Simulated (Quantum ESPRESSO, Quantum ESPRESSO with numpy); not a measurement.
# Band extrema and thermoelectric coefficients of Si, part 5 of 5

Aim: where do the bands of Si have their extrema, how heavy are electrons and holes, and what Seebeck coefficient follows?

Quantum ESPRESSO 7.5; DFT PBEsol, scalar-relativistic, plane waves, GBRV ultrasoft pseudopotentials.

So far. Step 4 (Ground state): At this level the gap is 0.48 eV on the k-mesh of the self-consistent run, which can miss the band edges. Step 6 (Bands along a path): The path shows an indirect gap of 0.47 eV (valence top at Γ, conduction bottom between Γ and X). The least direct gap is 2.52 eV. The relaxed cell has a = 5.432 Å (conventional setting).

## 9. Effective masses

Central differences along 13 directions give the curvature at each extremum. Two step lengths are used, which the caption names.

The input, bands.in:

```
&CONTROL
  verbosity = 'high'
  calculation = 'bands'
  prefix      = 'x'
  outdir      = './tmp'
  pseudo_dir  = './pseudo'
/
&SYSTEM
  nbnd = 12
  ibrav       = 0
  nat         = 2
  ntyp        = 1
  ecutwfc     = 40.0
  ecutrho     = 240.0
  occupations = 'fixed'
/
&ELECTRONS
  diago_full_acc = .true.
  diago_thr_init = 1.0d-9
  conv_thr         = 1.0d-12
  mixing_beta      = 0.7
  electron_maxstep = 100
/
ATOMIC_SPECIES
 Si     28.0850  Si.upf
CELL_PARAMETERS angstrom
     0.000000000    2.716060276    2.716060276
     2.716060276    0.000000000    2.716060276
     2.716060276    2.716060276    0.000000000
ATOMIC_POSITIONS crystal
 Si     0.000000000   0.000000000   0.000000000
 Si     0.250000000   0.250000000   0.250000000
K_POINTS crystal
 159
   0.000000000  0.422441539  0.422441539 1
   0.000000000  0.439732516  0.439732516 1
   0.017290977  0.422441539  0.439732516 1
   0.017290977  0.439732516  0.422441539 1
   0.012226567  0.434668106  0.446894673 1
  -0.012226567  0.434668106  0.422441539 1
   0.012226567  0.446894673  0.434668106 1
  -0.012226567  0.422441539  0.434668106 1
      [... 151 more points cut here ...]
```

Started as:

```sh
$ OMP_NUM_THREADS=1 mpirun -n 4 pw.x -nk 4 -in bands.in > bands.out
```

Output:

```text
[banner, memory and clock lines left out]
Program PWSCF v.7.5

     Atomic positions and unit cell read from directory:
     ./tmp/x.save/

     Message from routine setup:
     using ibrav=0 with symmetry is DISCOURAGED, use correct ibrav instead

     G-vector sticks info

     bravais-lattice index     =            0
     lattice parameter (alat)  =       7.2586  a.u.
     unit-cell volume          =     270.4237 (a.u.)^3
     number of atoms/cell      =            2
     number of atomic types    =            1
     number of electrons       =         8.00
     number of Kohn-Sham states=           12
     kinetic-energy cutoff     =      40.0000  Ry
     charge density cutoff     =     240.0000  Ry
     Exchange-correlation= SLA  PW   PSX  PSC
                           (   1   4  10   8   0   0   0)

     celldm(1)=   7.258607  celldm(2)=   0.000000  celldm(3)=   0.000000
     celldm(4)=   0.000000  celldm(5)=   0.000000  celldm(6)=   0.000000

     crystal axes: (cart. coord. in units of alat)
               a(1) = (   0.000000   0.707107   0.707107 )
               a(2) = (   0.707107   0.000000   0.707107 )
               a(3) = (   0.707107   0.707107   0.000000 )

     reciprocal axes: (cart. coord. in units 2 pi/alat)
               b(1) = ( -0.707107  0.707107  0.707107 )
               b(2) = (  0.707107 -0.707107  0.707107 )
               b(3) = (  0.707107  0.707107 -0.707107 )

     PseudoPot. # 1 for Si read from file:
     ./pseudo/Si.upf
     Pseudo is Ultrasoft + core correction, Zval =  4.0
     Using radial grid of  899 points,  6 beta functions with:
                l(1) =   0
                l(2) =   0
                l(3) =   1
                l(4) =   1
                l(5) =   2
                l(6) =   2
     Q(r) pseudized with  8 coefficients,  rinner =    0.900   0.900   0.900
                                                       0.900   0.900

     atomic species   valence    mass     pseudopotential
     Si                4.00    28.08500     Si( 1.00)

     48 Sym. Ops., with inversion, found (24 have fractional translation)

   Cartesian axes

     site n.     atom                  positions (alat units)
         1        Si     tau(   1) = (   0.0000000   0.0000000   0.0000000  )
         2        Si     tau(   2) = (   0.3535534   0.3535534   0.3535534  )

   Crystallographic axes

     site n.     atom                  positions (cryst. coord.)
         1        Si     tau(   1) = (  0.0000000  0.0000000  0.0000000  )
         2        Si     tau(   2) = (  0.2500000  0.2500000  0.2500000  )

     number of k points=   159
                       cart. coord. in units 2pi/alat
        k(    1) = (   0.5974226  -0.0000000   0.0000000), wk =   0.0125786
        k(    2) = (   0.6218757  -0.0000000   0.0000000), wk =   0.0125786
        k(    3) = (   0.5974226   0.0244531  -0.0000000), wk =   0.0125786
        k(    4) = (   0.5974226  -0.0000000   0.0244531), wk =   0.0125786
        k(    5) = (   0.6147135   0.0172910  -0.0000000), wk =   0.0125786
        k(    6) = (   0.6147135  -0.0172910   0.0000000), wk =   0.0125786
        [...]

                       cryst. coord.
        k(    1) = (   0.0000000   0.4224415   0.4224415), wk =   0.0125786
        k(    2) = (  -0.0000000   0.4397325   0.4397325), wk =   0.0125786
        k(    3) = (   0.0172910   0.4224415   0.4397325), wk =   0.0125786
        k(    4) = (   0.0172910   0.4397325   0.4224415), wk =   0.0125786
        k(    5) = (   0.0122266   0.4346681   0.4468947), wk =   0.0125786
        k(    6) = (  -0.0122266   0.4346681   0.4224415), wk =   0.0125786
        [...]

     Dense  grid:    16889 G-vectors     FFT dimensions: (  36,  36,  36)

     Smooth grid:     9305 G-vectors     FFT dimensions: (  32,  32,  32)

     Dynamical RAM for                 wfc:       0.21 MB

     Dynamical RAM for     wfc (w. buffer):       0.21 MB

     Dynamical RAM for           str. fact:       0.26 MB

     Dynamical RAM for           local pot:       0.00 MB

     Dynamical RAM for          nlocal pot:       0.63 MB

     Dynamical RAM for                qrad:       1.24 MB

     Dynamical RAM for          rho,v,vnew:       1.84 MB

     Dynamical RAM for           G-vectors:       1.04 MB

     Dynamical RAM for          h,s,v(r/c):       0.03 MB

     Dynamical RAM for          <psi|beta>:       0.01 MB

     Dynamical RAM for                 psi:       0.42 MB

     Dynamical RAM for                hpsi:       0.42 MB

     Dynamical RAM for                spsi:       0.42 MB

     Dynamical RAM for      wfcinit/wfcrot:       0.43 MB

     Dynamical RAM for           addusdens:      12.30 MB

     The potential is recalculated from file :
     ./tmp/x.save/charge-density

     Starting wfcs are    8 randomized atomic wfcs +    4 random wfcs

     Band Structure Calculation
     Davidson diagonalization with overlap

     Computing kpt #:     1  of    40 on this pool

     Computing kpt #:     2  of    40 on this pool

     Computing kpt #:     3  of    40 on this pool

     Computing kpt #:     4  of    40 on this pool

     Computing kpt #:     5  of    40 on this pool

     Computing kpt #:     6  of    40 on this pool

     Computing kpt #:     7  of    40 on this pool

     Computing kpt #:     8  of    40 on this pool

     Computing kpt #:     9  of    40 on this pool

     Computing kpt #:    10  of    40 on this pool

     Computing kpt #:    11  of    40 on this pool

     Computing kpt #:    12  of    40 on this pool

     Computing kpt #:    13  of    40 on this pool

     Computing kpt #:    14  of    40 on this pool

     Computing kpt #:    15  of    40 on this pool

     Computing kpt #:    16  of    40 on this pool

[...]
Computing kpt #:    33  of    40 on this pool

     Computing kpt #:    34  of    40 on this pool

     Computing kpt #:    35  of    40 on this pool

     Computing kpt #:    36  of    40 on this pool

     Computing kpt #:    37  of    40 on this pool

     Computing kpt #:    38  of    40 on this pool

     Computing kpt #:    39  of    40 on this pool

     Computing kpt #:    40  of    40 on this pool

     ethr =  1.00E-09,  avg # of iterations = 42.9

     End of band structure calculation

          k = 0.5974-0.0000 0.0000 (  1154 PWs)   bands (ev):

    -2.8230  -0.4276   3.3628   3.3628   6.6049   7.1604  15.0259  15.0259
    17.2697  17.7304  18.2569  18.2569

          k = 0.6219-0.0000 0.0000 (  1154 PWs)   bands (ev):

    -2.5824  -0.7175   3.3251   3.3251   6.6115   7.0406  15.3481  15.3481
    17.5540  17.9297  17.9297  18.0573

          k = 0.5974 0.0245-0.0000 (  1154 PWs)   bands (ev):

    -2.8196  -0.4287   3.3423   3.3519   6.6370   7.1871  14.9335  15.0258
    17.3105  17.7628  18.1210  18.2785

          k = 0.5974-0.0000 0.0245 (  1154 PWs)   bands (ev):

    -2.8196  -0.4287   3.3423   3.3519   6.6370   7.1871  14.9335  15.0258
    17.3105  17.7628  18.1210  18.2785

     [... levels at further points cut ...]
          k = 0.0106-0.0106-0.0106 (  1157 PWs)   bands (ev):

    -5.8400   6.1033   6.1342   6.1342   8.6676   8.6676   8.6700   9.4593
    13.8291  13.8291  13.8628  17.2279

     XML data file, pseudopotentials, collected wavefunctions
```

Elapsed: 7.5 s, on 4 MPI ranks of Arm Neoverse V1, shared host; peak memory 0.08 GiB.

Numbers from this step:

```yaml
gap: 0.4655 eV
least_direct_gap_at_the_extrema: 2.521 eV
```

Principal masses from central differences at 0.008 and 0.03 1/Å; none where several bands meet, where no mass tensor could be fitted or where the gap at the point is too small for a parabola; 0.04 and 0.08 1/Å away from Γ, extrapolated to zero step, since the plane-wave count jumps with k. Band extrema:

| band | point | k1 | k2 | k3 | valleys in the zone | degeneracy | E - E_VBM (eV) | direct gap there (eV) | m1 (m_e) | m2 (m_e) | m3 (m_e) | DOS mass of one valley (m_e) | conductivity mass (m_e) | non-parabolicity (1/eV) |
| --- | --- | --- | --- | --- | --- | --- | --- | --- | --- | --- | --- | --- | --- | --- |
| conduction | Γ-X 0.84 | 0 | 0.4224 | 0.4224 | 6 | 1 | 0.4655 | 3.242 | 0.189 | 0.189 | 0.941 | 0.323 | 0.258 | - |
| conduction | L | 0 | 0 | 0.5 | 4 | 1 | 1.462 | 2.666 | 0.125 | 0.125 | 1.82 | 0.306 | 0.182 | - |
| valence | Γ | 0 | 0 | 0 | 1 | 3 | 0 | 2.521 | - | - | - | - | - | - |

Cartesian directions of the cell. Directional masses, by row:

| band | point | branch from the edge | offset from the edge (eV) | m along 100 (m_e) | m along 010 (m_e) | m along 001 (m_e) | m along 110 (m_e) | m along 101 (m_e) | m along 011 (m_e) | m along 111 (m_e) |
| --- | --- | --- | --- | --- | --- | --- | --- | --- | --- | --- |
| conduction | Γ-X 0.84 | 1 | 0 | 0.947 | 0.189 | 0.189 | 0.315 | 0.315 | 0.189 | 0.257 |
| conduction | L | 1 | 0 | 0.182 | 0.182 | 0.182 | 0.331 | 0.126 | 0.126 | 0.14 |
| valence | Γ | 1 | 0 | 0.26 | 0.26 | 0.26 | 2.7 | 2.7 | 2.7 | 0.656 |
| valence | Γ | 2 | 0 | 0.26 | 0.26 | 0.26 | 0.26 | 0.26 | 0.26 | 0.656 |
| valence | Γ | 3 | 0 | 0.166 | 0.166 | 0.166 | 0.105 | 0.105 | 0.105 | 0.0936 |

The band alignment (eV, zero at the valence-band maximum):

|  | energy (eV) |
| --- | --- |
| conduction Γ-X 0.84 | 0.47 |
| conduction L | 1.46 |
| valence Γ | 0.00 |
| valence Γ | 0.00 |
| valence Γ | 0.00 |

The refined gap is 0.466 eV, 11 meV under the value on the ground-state mesh, which misses an extremum. The valence top is threefold here, which spin–orbit coupling would split.

## 10. Boltzmann transport at constant relaxation time

Boltzmann transport with one relaxation time: doping only moves the chemical potential, and τ drops out of the Seebeck and Hall coefficients.

This step: DFT PBEsol, scalar-relativistic, plane waves, GBRV ultrasoft pseudopotentials (Quantum ESPRESSO with numpy post-processing).

Numbers from this step:

```
hole density-of-states mass at 300 K     : 0.96 m_e, all valleys
electron density-of-states mass at 300 K : 1.07 m_e, all valleys; rough where light
gap used                                 : 0.4655 eV
```

Rigid bands, constant relaxation time; rows that the mesh does not resolve are left out; x, y and z agree. Transport, by row, the first 40 of 48 rows:

| T (K) | doping (cm^-3, + holes) | mu - E_VBM (eV) | S x (uV/K) | sigma/tau x (1/(Ω m s)) | kappa_e/tau x (W/(m K s)) | S² sigma/tau x (W/(m K² s)) | R_H, B along z (cm³/C) | Lorenz number (1e-8 V²/K²) | conductivity mass (m_e) | minority/majority carriers | mean S with tau ~ 1/DOS (uV/K) |
| --- | --- | --- | --- | --- | --- | --- | --- | --- | --- | --- | --- |
| 300 | -1.00e21 | 0.7295 | -46.9 | 8.15e19 | 5.73e14 | 1.79e11 | -0.00382 | 2.35 | 0.346 | 1.30e-14 | -30.9 |
| 300 | -3.00e20 | 0.599 | -80.6 | 2.69e19 | 1.90e14 | 1.74e11 | -0.0156 | 2.35 | 0.315 | 6.80e-12 | -36.1 |
| 300 | -1.00e20 | 0.5258 | -135.1 | 9.63e18 | 6.03e13 | 1.76e11 | -0.0521 | 2.09 | 0.293 | 3.50e-10 | -93.1 |
| 300 | -3.00e19 | 0.4758 | -224.2 | 2.96e18 | 1.68e13 | 1.49e11 | -0.178 | 1.89 | 0.286 | 8.00e-9 | -184 |
| 300 | -1.00e19 | 0.4419 | -315 | 9.90e17 | 5.42e12 | 9.83e10 | -0.536 | 1.82 | 0.285 | 8.90e-8 | -274.8 |
| 300 | -3.00e18 | 0.4089 | -417.5 | 2.98e17 | 1.61e12 | 5.19e10 | -1.79 | 1.8 | 0.284 | 1.10e-6 | -377.1 |
| 300 | -1.00e18 | 0.3799 | -511.8 | 9.92e16 | 5.34e11 | 2.60e10 | -5.36 | 1.79 | 0.284 | 9.80e-6 | -471.4 |
| 300 | -1.00e17 | 0.3202 | -708.1 | 9.94e15 | 6.47e10 | 4.99e9 | -53.4 | 2.17 | 0.284 | 9.90e-4 | -667.4 |
| 300 | 1.00e17 | 0.1412 | 722.5 | 9.30e15 | 6.99e10 | 4.86e9 | 62 | 2.51 | 0.303 | 9.90e-4 | 632.5 |
| 300 | 1.00e18 | 0.0814 | 526.6 | 9.30e16 | 5.78e11 | 2.58e10 | 6.21 | 2.07 | 0.303 | 9.80e-6 | 436.4 |
| 300 | 3.00e18 | 0.0523 | 432.8 | 2.80e17 | 1.73e12 | 5.25e10 | 2.06 | 2.06 | 0.302 | 1.10e-6 | 343.2 |
| 300 | 1.00e19 | 0.0189 | 331.8 | 9.44e17 | 5.73e12 | 1.04e11 | 0.611 | 2.02 | 0.299 | 8.70e-8 | 244.7 |
| 300 | 3.00e19 | -0.0153 | 243.8 | 2.89e18 | 1.68e13 | 1.72e11 | 0.198 | 1.94 | 0.292 | 7.70e-9 | 166.2 |
| 300 | 1.00e20 | -0.0622 | 152.9 | 9.80e18 | 5.43e13 | 2.29e11 | 0.0555 | 1.85 | 0.288 | 3.80e-10 | 109.6 |
| 300 | 3.00e20 | -0.1303 | 76 | 2.82e19 | 1.73e14 | 1.63e11 | 0.017 | 2.04 | 0.3 | 9.10e-12 | 60.8 |
| 300 | 1.00e21 | -0.2892 | 33.5 | 7.91e19 | 5.74e14 | 8.90e10 | 0.00461 | 2.42 | 0.356 | 5.80e-15 | 14.5 |
| 600 | -1.00e21 | 0.7203 | -88.2 | 8.10e19 | 1.09e15 | 6.30e11 | -0.00382 | 2.24 | 0.348 | 7.40e-8 | -55 |
| 600 | -3.00e20 | 0.5764 | -149.7 | 2.60e19 | 3.41e14 | 5.83e11 | -0.0148 | 2.18 | 0.325 | 4.00e-6 | -91.6 |
| 600 | -1.00e20 | 0.489 | -223.9 | 9.05e18 | 1.14e14 | 4.54e11 | -0.0478 | 2.1 | 0.311 | 6.50e-5 | -163.3 |
| 600 | -3.00e19 | 0.4148 | -318.7 | 2.77e18 | 3.59e13 | 2.81e11 | -0.163 | 2.16 | 0.306 | 9.10e-4 | -258.7 |
| 600 | -1.00e19 | 0.3548 | -401 | 9.41e17 | 1.86e13 | 1.51e11 | -0.477 | 3.3 | 0.302 | 0.0086 | -341.9 |
| 600 | -3.00e18 | 0.2954 | -412.1 | 3.29e17 | 2.53e13 | 5.59e10 | -1.17 | 12.8 | - | 0.084 | -359.6 |
| 600 | -1.00e18 | 0.2572 | -240.7 | 1.99e17 | 3.78e13 | 1.16e10 | -1 | 31.6 | - | 0.36 | -207.9 |
| 600 | -1.00e17 | 0.2338 | -25.2 | 1.77e17 | 4.20e13 | 1.13e8 | 0.00344 | 39.6 | - | 0.9 | -16 |
| 600 | 1.00e17 | 0.2283 | 30.3 | 1.77e17 | 4.20e13 | 1.63e8 | 0.291 | 39.5 | - | 0.9 | 33.2 |
| 600 | 1.00e18 | 0.2049 | 245 | 2.00e17 | 3.76e13 | 1.20e10 | 1.26 | 31.3 | - | 0.36 | 222.2 |
| 600 | 3.00e18 | 0.1667 | 414.7 | 3.31e17 | 2.47e13 | 5.69e10 | 1.31 | 12.5 | - | 0.084 | 367.3 |
| 600 | 1.00e19 | 0.1074 | 402.4 | 9.48e17 | 1.68e13 | 1.54e11 | 0.526 | 2.95 | 0.3 | 0.0086 | 347.4 |
| 600 | 3.00e19 | 0.0476 | 318.9 | 2.80e18 | 3.04e13 | 2.85e11 | 0.179 | 1.81 | 0.302 | 9.10e-4 | 266.7 |
| 600 | 1.00e20 | -0.0262 | 219.5 | 9.25e18 | 9.58e13 | 4.46e11 | 0.0526 | 1.73 | 0.305 | 6.60e-5 | 177.4 |
| 600 | 3.00e20 | -0.1147 | 134 | 2.67e19 | 3.04e14 | 4.80e11 | 0.0167 | 1.89 | 0.316 | 4.00e-6 | 102.5 |
| 600 | 1.00e21 | -0.2806 | 68.1 | 7.84e19 | 1.07e15 | 3.64e11 | 0.00464 | 2.27 | 0.359 | 4.80e-8 | 36.6 |
| 900 | -1.00e21 | 0.7035 | -123.6 | 8.04e19 | 1.56e15 | 1.23e12 | -0.00377 | 2.15 | 0.35 | 1.90e-5 | -81 |
| 900 | -3.00e20 | 0.541 | -199.8 | 2.53e19 | 4.89e14 | 1.01e12 | -0.014 | 2.14 | 0.334 | 5.20e-4 | -138.4 |
| 900 | -1.00e20 | 0.433 | -276.9 | 8.76e18 | 2.09e14 | 6.71e11 | -0.0432 | 2.66 | 0.324 | 0.0062 | -210.8 |
| 900 | -3.00e19 | 0.3361 | -314.5 | 3.00e18 | 2.07e14 | 2.97e11 | -0.113 | 7.67 | - | 0.068 | -249.6 |
| 900 | -1.00e19 | 0.2739 | -202.5 | 1.73e18 | 3.01e14 | 7.10e10 | -0.107 | 19.3 | - | 0.33 | -151 |
| 900 | -3.00e18 | 0.2436 | -73.8 | 1.52e18 | 3.35e14 | 8.29e9 | -0.0276 | 24.5 | - | 0.7 | -39.4 |
| 900 | -1.00e18 | 0.2345 | -28.4 | 1.50e18 | 3.39e14 | 1.21e9 | 0.00479 | 25.1 | - | 0.89 | -0.7 |
| 900 | -1.00e17 | 0.2303 | -7.5 | 1.50e18 | 3.39e14 | 83600000 | 0.0198 | 25.1 | - | 0.99 | 17 |

Mean of the diagonal. The Seebeck coefficient by p-type doping:

| p-type doping (cm^-3) | 300 K (μV/K) | 600 K (μV/K) | 900 K (μV/K) |
| --- | --- | --- | --- |
| 1.0e17 | 722 | 30.3 | -2.8 |
| 1.0e18 | 527 | 245 | 18.1 |
| 3.0e18 | 433 | 415 | 63.4 |
| 1.0e19 | 332 | 402 | 191 |
| 3.0e19 | 244 | 319 | 300 |
| 1.0e20 | 153 | 220 | 259 |
| 3.0e20 | 76 | 134 | 177 |
| 1.0e21 | 33.5 | 68.1 | 99.8 |

The density of states by energy, zero at the valence-band maximum; read off at these points:

| energy (eV) | density of states (states/eV/cell) |
| --- | --- |
| -1.50 | 1.30 |
| -1.40 | 1.22 |
| -1.32 | 1.21 |
| -1.30 | 1.06 |
| -1.24 | 1.17 |
| -1.20 | 1.09 |
| -1.10 | 0.798 |
| -1.00 | 0.649 |
| -0.90 | 0.603 |
| -0.80 | 0.479 |
| -0.70 | 0.461 |
| -0.60 | 0.393 |
| -0.50 | 0.316 |
| -0.40 | 0.275 |
| -0.30 | 0.194 |
| -0.20 | 0.173 |
| -0.10 | 0.137 |
| 0.00 | 0.009 |
| 0.10 | 0 |
| 0.20 | 0 |
| 0.30 | 0 |
| 0.40 | 0 |
| 0.50 | 0.06 |
| 0.60 | 0.156 |
| 0.70 | 0.299 |
| 0.80 | 0.307 |
| 0.90 | 0.396 |
| 1.00 | 0.44 |
| 1.10 | 0.498 |
| 1.20 | 0.491 |
| 1.30 | 0.585 |
| 1.40 | 0.623 |
| 1.50 | 0.758 |
| 1.60 | 0.827 |
| 1.70 | 0.959 |
| 1.80 | 0.986 |
| 1.84 | 1.17 |
| 1.90 | 1.09 |
| 1.94 | 1.17 |

The hot, lightly doped rows show conduction by both carriers. Its onset is set by the gap, which a semilocal level does not get right.

Settings: bands on 18×18×18 points, 1247 star functions (5 a point), sums on 108×108×108; no shift of the gap.

The thermal density-of-states mass of electrons, 1.1 mₑ, agrees with 1.1 mₑ from the curvature and the valley count.

## 11. Summary of results

| Item | Value |
| --- | --- |
| gap | 0.466 eV, indirect |
| valence-band maximum | Γ |
| conduction-band minimum | Γ–X at 0.84 |
| electron masses (mₑ) | 0.189, 0.189, 0.941 |
| electron valleys | 6 |
| hole masses along [100], from the top branch down (mₑ) | 0.26, 0.26, 0.166 |
| hole masses along [111], from the top branch down (mₑ) | 0.656, 0.656, 0.0936 |
| Seebeck coefficient at 300 K, n-type 1e19 cm⁻³ (x, y, z) | -315, -315, -315 µV/K |
| Seebeck coefficient at 300 K, p-type 1e19 cm⁻³ (x, y, z) | 332, 332, 332 µV/K |

**Reading.** Si has an indirect gap of 0.47 eV at this level, from Γ to Γ–X at 0.84, with conductivity masses of 0.26 mₑ (from the curvature) for electrons and 0.30 mₑ (thermal average) for holes. The conduction valley is strongly anisotropic: its heaviest mass is 5.0 times its lightest. The valence top is 3-fold degenerate, so holes have several branches whose masses depend on direction. At 1e20 cm⁻³ and 300 K the power factor over τ is larger for holes, by a factor of 1.3; equal relaxation times are assumed, which favours heavy bands. At low doping and high temperature, carriers excited across this gap cut the Seebeck coefficient and raise the Lorenz number. Between 1e17 and 1e18 cm⁻³ the Seebeck coefficient of holes falls by 196 µV/K, the (k/e) ln 10 = 198 µV/K a decade of a non-degenerate gas. Semilocal functionals usually give gaps that are too small, and light masses that are too light along with them. Without spin–orbit coupling the valence top is threefold; the coupling would split off one band and change the heavy-hole masses.

Comparison with the measured values:

| quantity | measured | PBEsol GBRV ultrasoft, Quantum ESPRESSO |
| --- | --- | --- |
| band gap (least gap) (eV) | 1.12 | 0.47 (-0.65 eV) |

Measured values from pmc:6179974 (2018).

Verdict: The band gap is off by -0.65 eV: a clear miss. Local and semilocal functionals usually give gaps below the measured ones. An optical gap can lie under the band gap by the exciton's binding. Zero-point and thermal motion shift the measured gap.

[Launcher and loader lines and one remark on files are left out of these logs.]

[Logs are printed without paths, hosts, clocks, repeated set-up lines and the standing remarks that a program may print on its own settings, such as how far it seeks lower states.]

[Hosts, paths, dates, database ids (printed as entryN), source tags and the programs' standing remarks are cut or masked in the printed files.]
